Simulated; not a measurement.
# The antisite Mg_Si (site 2) in CaMg3Si4O12 (C2) at charge 0, part 2 of 2

Wanted: the geometry of Mg_Si (site 2) at charge 0 in CaMg3Si4O12 (C2), and the states that it brings. We take a cell of 80 host atoms with 1 Si taken out and 1 Mg put in.

Plane-wave PAW DFT, PBEsol; relaxation and single points of a defect supercell.

So far: Starting point; Relaxation, PBEsol.

### 3. Single point

Level of this step: plane-wave PAW DFT, PBEsol; single point of a neutral defect supercell on the structure relaxed with PBEsol.

Defect states can disperse in a cell of this size, so the energy is taken again at a 2×2×2 shifted mesh, on the relaxed structure. This run also reports how far each state near the gap is spread, and the spin density at the nuclei.

The sampling is now a 2×2×2 shifted mesh.

Input file q0_M2.point/input.yaml:

```yaml
crystal:
  checkpoint: "../q0_M2.relax.run"
  host: checkpoint
basis:
  ecutwfc: 420
  xc_grid: 2
hamiltonian:
  xc: pbesol
kpoints:
  mp_grid: { grid: [2, 2, 2], shift: [0.5, 0.5, 0.5] }
magnetization:
  spin_polarized: true
  initial_magnetization: 2
  spin_locking: { lock_magnetization: hard }
scf:
  occupations: { method: fermi_dirac, width: 0.01 }
  max_iter: 60
output:
  forces: true
  eigenvalues: true
  charged_corrections:
    epsilon: [[2.95, 0.0, 0.03], [0.0, 2.96, 0.0], [0.03, 0.0, 3.03]]
    static_epsilon: [[8.32, 0.0, -0.49], [0.0, 8.02, 0.0], [-0.49, 0.0, 7.21]]
    defect_position: [0.444148, 0.060062, 0.647038]
  eigenstates: { localisation: true }
  populations: true
  efg: {}
  band_densities: [{ bands: [v1, v1] }, { bands: [c1, c1] }]
  write_density: true
  write_potential: true
  volumetric_format: npy
checkpoint:
  read: "../q0_M2.relax.run"
  write: "../q0_M2.point.run"
  compress: false
  write_wavefunctions: false
  write_every: 100000
```

Run with:

```sh
$ dft run input.yaml --threads 4 --pin off --max-ram 7536MiB --backend cpu --events-out ev --progress --plain --runs-dir out
```

Numbers of over 12 decimals in the logs are rounded to 6 here.

What it wrote:

```text
[...]
crystal.checkpoint: the structure is that of <dir>, a `relax` run, at its step 14: its result, under pbesol at a charge of 0 e; 80 atoms read, 0 with a starting moment; crystal.structure_sha256 for this input is
[...]
Crystal: 80 atoms, lattice volume = 867.851 Å³
Basis set: ecut = 420 eV, 16945 PW (Γ), exchange–correlation on 144×144×180 points (8 copies of the dense FFT grid, shifted against one another)
Bands: 340, of which v1, the nominal top of the filled ones, is band 259 counted from 1 (258 counted from 0)
Symmetry: 1 space group operations
[...]
k-points: 4 of 8 (time reversal used)
[...]
Starting moments: Σ|m| = 2 μB on 80 of 80 sites; this step starts from the density that it was given
[...]
SCF iter   1: F=—  HF=-68379.254784 eV  |F-HF|=—  |Δ(HF+E_count)|=         —  Δρ=1.96e-3 (↑6.70e-5 ↓1.96e-3)  dr2=3.70e-2  dr2_m=7.60e-3  M=2.000 μB ∫|m|=2.150 μB  β_m=0.30  ethr=7.98e-6  ⟨swp⟩=11.0  Hψ=19854  notcnv=0  defer=4
[...]
spin=Collinear: Kerker preconditioning applied to the charge; magnetization (m = ρ↑ − ρ↓) channel mixes plain (no charge-response kernel on spin).
SCF iter   2: F=—  HF=-68379.255923 eV  |F-HF|=—  |Δ(HF+E_count)|=   1.14e-3  Δρ=2.29e-3 (↑2.25e-4 ↓2.29e-3)  dr2=5.98e-2  dr2_m=9.59e-3  M=2.000 μB ∫|m|=2.156 μB  β_m=0.24  ethr=7.15e-6  ⟨swp⟩=2.0  Hψ=3863  notcnv=0  defer=35
[...]
SCF iter  14: F=-68379.254126 eV  HF=-68379.254126 eV  |F-HF|=4.67e-9  |Δ(HF+E_count)|=   1.43e-9  Δρ=7.59e-7 (↑2.10e-7 ↓7.59e-7)  dr2=7.27e-9  dr2_m=1.09e-9  M=2.000 μB ∫|m|=2.149 μB  ethr=6.94e-12  ⟨swp⟩=6.0  Hψ=11840  notcnv=0
SCF 1 converged in 14 iterations: F = -68379.254126 eV  dr2 = 7.27e-9
[...]
SCF converged after 14 iterations
Stability checked in part: among states of this total moment the steps that led to this state did not find it unstable. No probe was made; neither looks for a lower state of another moment (fixed_total_moment; see scf.lower_state_search)
Magnetization: 2.0000 μB (260.0000 up, 258.0000 down)
Absolute magnetization: 2.1503 μB (∫|ρ↑−ρ↓|, with the PAW one-centre terms)
[...]
Per-site moments (μB) at R_I (Å): [(4.0553312490714965e-6, 0.929825), (6.896410493923542e-6, 0.933016), (0.00107, 0.942152), [... 77 left out ...]
Free energy (F): -68379.254126 eV
[...]
Internal energy: -68379.247717 eV  (E = F + TS)
E sigma→0 (E₀):  -68379.250922 eV
Entropy (-TS):   -0.006409 eV (-0.080 meV/atom)
Fermi energy:    5.736117 (↑ 8.274244, ↓ 5.736113) eV
[...]
--- Forces (eV/Å), atoms counted from 1 ---
  atom   1  Ca     0.00001647     0.00072456    -0.00415478
  atom   2  Ca     0.02441772    -0.02284399     0.00192821
  [... 11 atoms left out ...]
  atom  14  Mg    -0.00587137    -0.00391018    -0.01531834
  [... 7 atoms left out ...]
  atom  22  Mg     0.02490584    -0.02731285     0.02656598
  [... 3 atoms left out ...]
  atom  26  Si     0.02242700     0.03805684     0.00458826
  atom  27  Si    -0.01351820     0.00369826     0.00127097
  [... 10 atoms left out ...]
  atom  38  O     -0.06058756     0.05175736     0.00368794
  [... 17 atoms left out ...]
  atom  56  O     -0.00623871     0.00082947    -0.00309262
  [... 7 atoms left out ...]
  atom  64  O      0.00281430    -0.02402308     0.00208736
  [... 6 atoms left out ...]
  atom  71  O      0.00486187    -0.00302797     0.02039544
  [... 2 atoms left out ...]
  atom  74  O     -0.00476322    -0.00714219    -0.01302978
  [... 6 atoms left out ...]
  max |Σ_I F_I| component: 3.78e-5 eV/Å
--- PAW observables at the nuclei: V_zz in 10²¹ V/m², potentials from the cell's mean, atoms counted from 1 ---
  atom   1  Ca V_zz =    -4.159967   η = 0.7894   by run symmetry: allowed
            electrostatic potential = -2215.544944 V   contact ρ = 41138.005334 e/Å³   contact ρ_s (e/Å³): all electrons -0.007407, valence -0.007283
  [... 24 lines on atoms farther from the defect left out ...]
  atom  14  Mg V_zz =    -3.581110   η = 0.1106   by run symmetry: allowed
[...]
atom  22  Mg V_zz =    -1.061156   η = 0.8584   by run symmetry: allowed
[...]
atom  26  Si V_zz =    +3.536009   η = 0.1768   by run symmetry: allowed
[...]
atom  27  Si V_zz =    +2.557485   η = 0.4181   by run symmetry: allowed
[...]
atom  38  O  V_zz =   +12.102094   η = 0.1223   by run symmetry: allowed
[...]
atom  56  O  V_zz =   +19.235488   η = 0.1193   by run symmetry: allowed
[...]
atom  64  O  V_zz =    +4.301718   η = 0.8954   by run symmetry: allowed
[...]
atom  71  O  V_zz =    +4.054815   η = 0.9887   by run symmetry: allowed
[...]
atom  74  O  V_zz =    +4.816555   η = 0.1514   by run symmetry: allowed
[...]
--- Band table (eV; the first three rows and the last of 8) ---
[...]
[... further k-points left out ...]
--- Löwdin populations: 80 sites ---
  site symbol       q [e]    m [muB]
     0     Ca      8.2526    -0.0001
     1     Ca      8.2461    -0.0020
  [... 11 atoms left out ...]
    13     Mg      8.3667    -0.0046
  [... 7 atoms left out ...]
    21     Mg      8.4014    -0.0072
  [... 3 atoms left out ...]
    25     Si      2.4300    -0.0042
    26     Si      2.4303    -0.0033
  [... 10 atoms left out ...]
    37      O      7.1054     0.4587
  [... 17 atoms left out ...]
    55      O      6.9302     0.7198
  [... 7 atoms left out ...]
    63      O      6.9631     0.0884
  [... 6 atoms left out ...]
    70      O      7.0282     0.0362
  [... 2 atoms left out ...]
    73      O      7.0170     0.0344
  [... 6 atoms left out ...]
  spilling = 0.011228 (of n_electrons = 518.000000)
--- Band densities, each state counted as filled ---
  window                                       electrons  max residual (eV)  cut levels
  bands: [v1, v1]                    1.000000 + 1.000000             8.9e-8           0
  bands: [c1, c1]                    1.000000 + 1.000000             1.9e-5           0
```

The job ended after 4.4 min (4 threads of Arm Neoverse V2, shared host; peak memory 5.7 GiB).

Under PBEsol at a 2×2×2 shifted mesh the largest force component on this structure is 0.06 eV/Å.

States next to the filling edge at the first k-point, on the run's own zero (eigenstates.tsv). The participation number counts the atoms that a state is spread over, of 80; bands count from 0.

```csv
spin,band,energy (eV),occupation,participation,largest share on,share
down,252,5.471,1.00,17.3,O58,0.13
down,253,5.498,1.00,18.2,O38,0.13
down,254,5.537,1.00,21.7,O63,0.09
down,255,5.572,1.00,13.5,O74,0.18
down,256,5.675,1.00,13.7,O58,0.18
down,257,5.719,0.85,12.7,O59,0.15
down,258,5.768,0.04,5.2,O38,0.41
down,259,6.055,0.00,2.4,O56,0.62
down,260,10.912,0.00,64.2,Mg16,0.04
down,261,12.181,0.00,34.4,Mg16,0.09
down,262,12.341,0.00,24.4,Mg13,0.14
up,254,5.415,1.00,16.0,O74,0.13
up,255,5.461,1.00,20.5,O60,0.13
up,256,5.495,1.00,17.2,O74,0.12
up,257,5.514,1.00,18.6,O60,0.11
up,258,5.607,1.00,13.0,O58,0.18
up,259,5.645,1.00,10.5,O59,0.21
up,260,10.895,0.00,64.4,Mg16,0.04
up,261,12.157,0.00,34.3,Mg16,0.09
up,262,12.329,0.00,25.2,Mg13,0.14
up,263,12.598,0.00,36.1,Mg14,0.10
up,264,12.698,0.00,26.6,Ca3,0.15
```

Löwdin populations of the atoms near the centre, and their excess over far atoms of the same element, which can also hold differences between inequivalent host sites (the log counts sites from 0):

```csv
atom,distance from the centre (Å),electrons,excess
Mg22,0.19,8.401,0.007
O74,1.79,7.017,0.062
O38,1.87,7.105,0.150
O56,1.88,6.930,-0.025
O71,2.11,7.028,0.073
Si26,3.00,2.430,0.034
Ca1,3.21,8.253,0.011
Si27,3.24,2.430,0.034
```

The largest moments in the atoms' spheres: O56 0.57, O38 0.37, O52 0.13, O34 0.08, O64 0.07, O58 0.04 μB.

Contact couplings A = (2/3) μ0 ge μB gN μN ρs / (2S h), for each element's most abundant magnetic isotope:

```csv
atom,isotope,distance from the centre (Å),contact spin density (e/Å³),A (MHz)
O56,17O,1.88,0.186,-8.3
O34,17O,4.16,0.148,-6.6
O38,17O,1.87,0.131,-5.9
O52,17O,3.57,0.122,-5.5
Si19,29Si,4.02,-0.0573,3.8
Mg22,25Mg,0.19,-0.133,2.7
O64,17O,3.24,0.0554,-2.5
Si26,29Si,3.00,-0.0348,2.3
Si32,29Si,3.67,-0.0314,2.1
Mg14,25Mg,3.27,-0.100,2.0
```

Spin density in the ac plane at fractional y = 0.060, through the centre, with atoms of Ca and Si and Mg and O within 0.45 Å of it.

Ten even steps from '_' (-0.26 × 1e-2 e/Å³) to '@' (3.48 × 1e-2 e/Å³), each cell a mean:
```
______________________..__________________________________
__________________________________________________________
..__....________________________________________________..
--++**##..______......________________....______________..
..--==@@==..____..::::..__________..::--::..______________
______....________....______________..--....______________
__________________________________________________________
____________........______________________________________
____________..::--::..____..______________________________
______________..::....____________________________________
__________________________________________________________
__________________________________________________________
__________________________________________________________
__________________________________________________________
..________________________________________________________
::..::..________________________________________________..
__........__________________________..::::....____________
______________________________________....::..____________
__________________________________________________________
__________________________________________________________
__________________________________________________________
________________________________________________..________
________________________________________________....______
______..________________________________________......____
```
Columns run along a (10.3 Å), rows up along c (13.2 Å). Atoms in or near the plane, at fractional coordinates: Ca at (0.39, 0.41), Ca at (0.40, 0.90), Si at (0.44, 0.16), Mg at (0.46, 0.63), O at (0.05, 0.35), O at (0.07, 0.84), O at (0.85, 0.06), O at (0.84, 0.57), O at (0.71, 0.28), O at (0.67, 0.80).

Valence density in the ac plane at fractional y = 0.060, through the centre, with atoms of Ca and Si and Mg and O within 0.45 Å of it. It is the smooth field of the valence electrons, not physical close to the nuclei.

Ten steps, logarithmic in the rise over the least value, from '_' (0 e/Å³) to '@' (22 e/Å³), each cell a mean:
```
__..........____..--++++--..__....____________....::::....
......__________..--******==..________________..====::__..
--==--::__________..--++**++::____......______..--++--..::
==****++::____________..::::......--====::..______......::
::++****==..____________________..==**##**--..__________..
__::--==--..__________..__________::==****++::____________
____..........________....__________..::----::..__________
__________....::::....--****--__________..........________
__________..::--====::--##@@%%==__________::------..______
____________..::--==--::--**##==..________::==****++::____
________________..::::..____....__________..--++##**==::__
__........______..::::..________....________..::====--::..
__..........____::==++++--..________________..::::......__
......__________..==******--..______________::==++::__....
====--..__________..==++++==..________..______::--::....--
**##**==..____________..::..______..::==--::..________..--
--++**++::..______......__________..--**##**--..________..
__::::::::..______..::::..__________::==****++::__________
____................::::::....________..--==--::..________
__..________..::::::::..........__________..::....________
__....________..::--::::..__......________..::::::..______
________________..::::....::::....________..--++**++::..__
________________________....::::..__________::++####++::..
__........________......__....::::..________..::==++++--..
```
Columns run along a (10.3 Å), rows up along c (13.2 Å). Atoms in or near the plane, at fractional coordinates: Ca at (0.39, 0.41), Ca at (0.40, 0.90), Si at (0.44, 0.16), Mg at (0.46, 0.63), O at (0.05, 0.35), O at (0.07, 0.84), O at (0.85, 0.06), O at (0.84, 0.57), O at (0.71, 0.28), O at (0.67, 0.80).

Electrostatic potential energy in the ac plane at fractional y = 0.060, through the centre, with atoms of Ca and Si and Mg and O within 0.45 Å of it. With pseudopotentials it is smooth inside the atoms' cores, unlike the true potential.

Ten even steps from '0' (-41 eV) to '9' (12 eV), each cell a mean:
```
87678999852358999999998878899
98888999851004799999998644689
87799999985213689999999742478
51148999999766789856899987778
84116999999999999710279999999
99768999999999999962148999999
99988899999888999998777899999
99988899998522589999876789999
99999998678610048999987678999
99999999768863247999996215899
88999999999998888999998301599
87789999877889999999998865798
87778998731258999999987678999
99889999740005899999986326899
55799999985224799999998645788
20169999999877899987799888898
84259999999999999972027999999
99888999999899999995114999999
99988899987557899999767899999
99998999985000489999887789999
99999999987300058999988778999
99999999999853368999998425899
88999999999998889999999400489
87789999887889999999999853489
```
Columns run along a (10.3 Å; values clipped at the 3rd and 97th percentile), rows up along c (13.2 Å). Atoms in or near the plane, at fractional coordinates: Ca at (0.39, 0.41), Ca at (0.40, 0.90), Si at (0.44, 0.16), Mg at (0.46, 0.63), O at (0.05, 0.35), O at (0.07, 0.84), O at (0.85, 0.06), O at (0.84, 0.57), O at (0.71, 0.28), O at (0.67, 0.80).

### 4. Outcome

```json
{"charge": "0", "total moment": "2.00 μB, locked in the input", "energy gained in the first finished relaxation of this state as set up": "4.99 eV, from the randomly displaced start", "largest displacement from the ideal sites": "0.59 Å", "neighbours of Mg22": "O 1.90, O 1.90, O 1.92, O 1.95, Si 3.10, O 3.10 Å", "move of Mg22 off its site": "0.19 Å", "states at the filling edge": "filled in part", "largest moment in an atom's sphere": "0.57 μB on O56"}
```

In words: At charge 0 the cell relaxes by 4.99 eV from its start (a figure that depends in part on that start) in its first finished relaxation; after the last one (PBEsol) atoms stand up to 0.59 Å from the ideal sites. The energy fell by 4.992 eV from the randomly displaced start; against the sites as typed, O71 ends farthest off, by 0.59 Å, once the mean shift is taken out. Under PBEsol at a 2×2×2 shifted mesh, some levels at the filling edge are filled in part, under a smearing of 0.01 eV. Keep in mind: PBEsol makes the gap too small and tends to spread out bound carriers.

[Logs are printed without paths, hosts, clocks, repeated set-up lines and the standing remarks that a program may print on its own settings, such as how far it seeks lower states.]

[Hosts, paths, dates, database ids (printed as entryN), source tags and the programs' standing remarks are cut or masked in the printed files.]

[A defect's name tells the site on which it was built; relaxed atoms can leave that site.]

[For some hosts the program warned that the k-mesh of the response run may be too coarse for force constants and the static dielectric constant; such warnings are not shown here.]
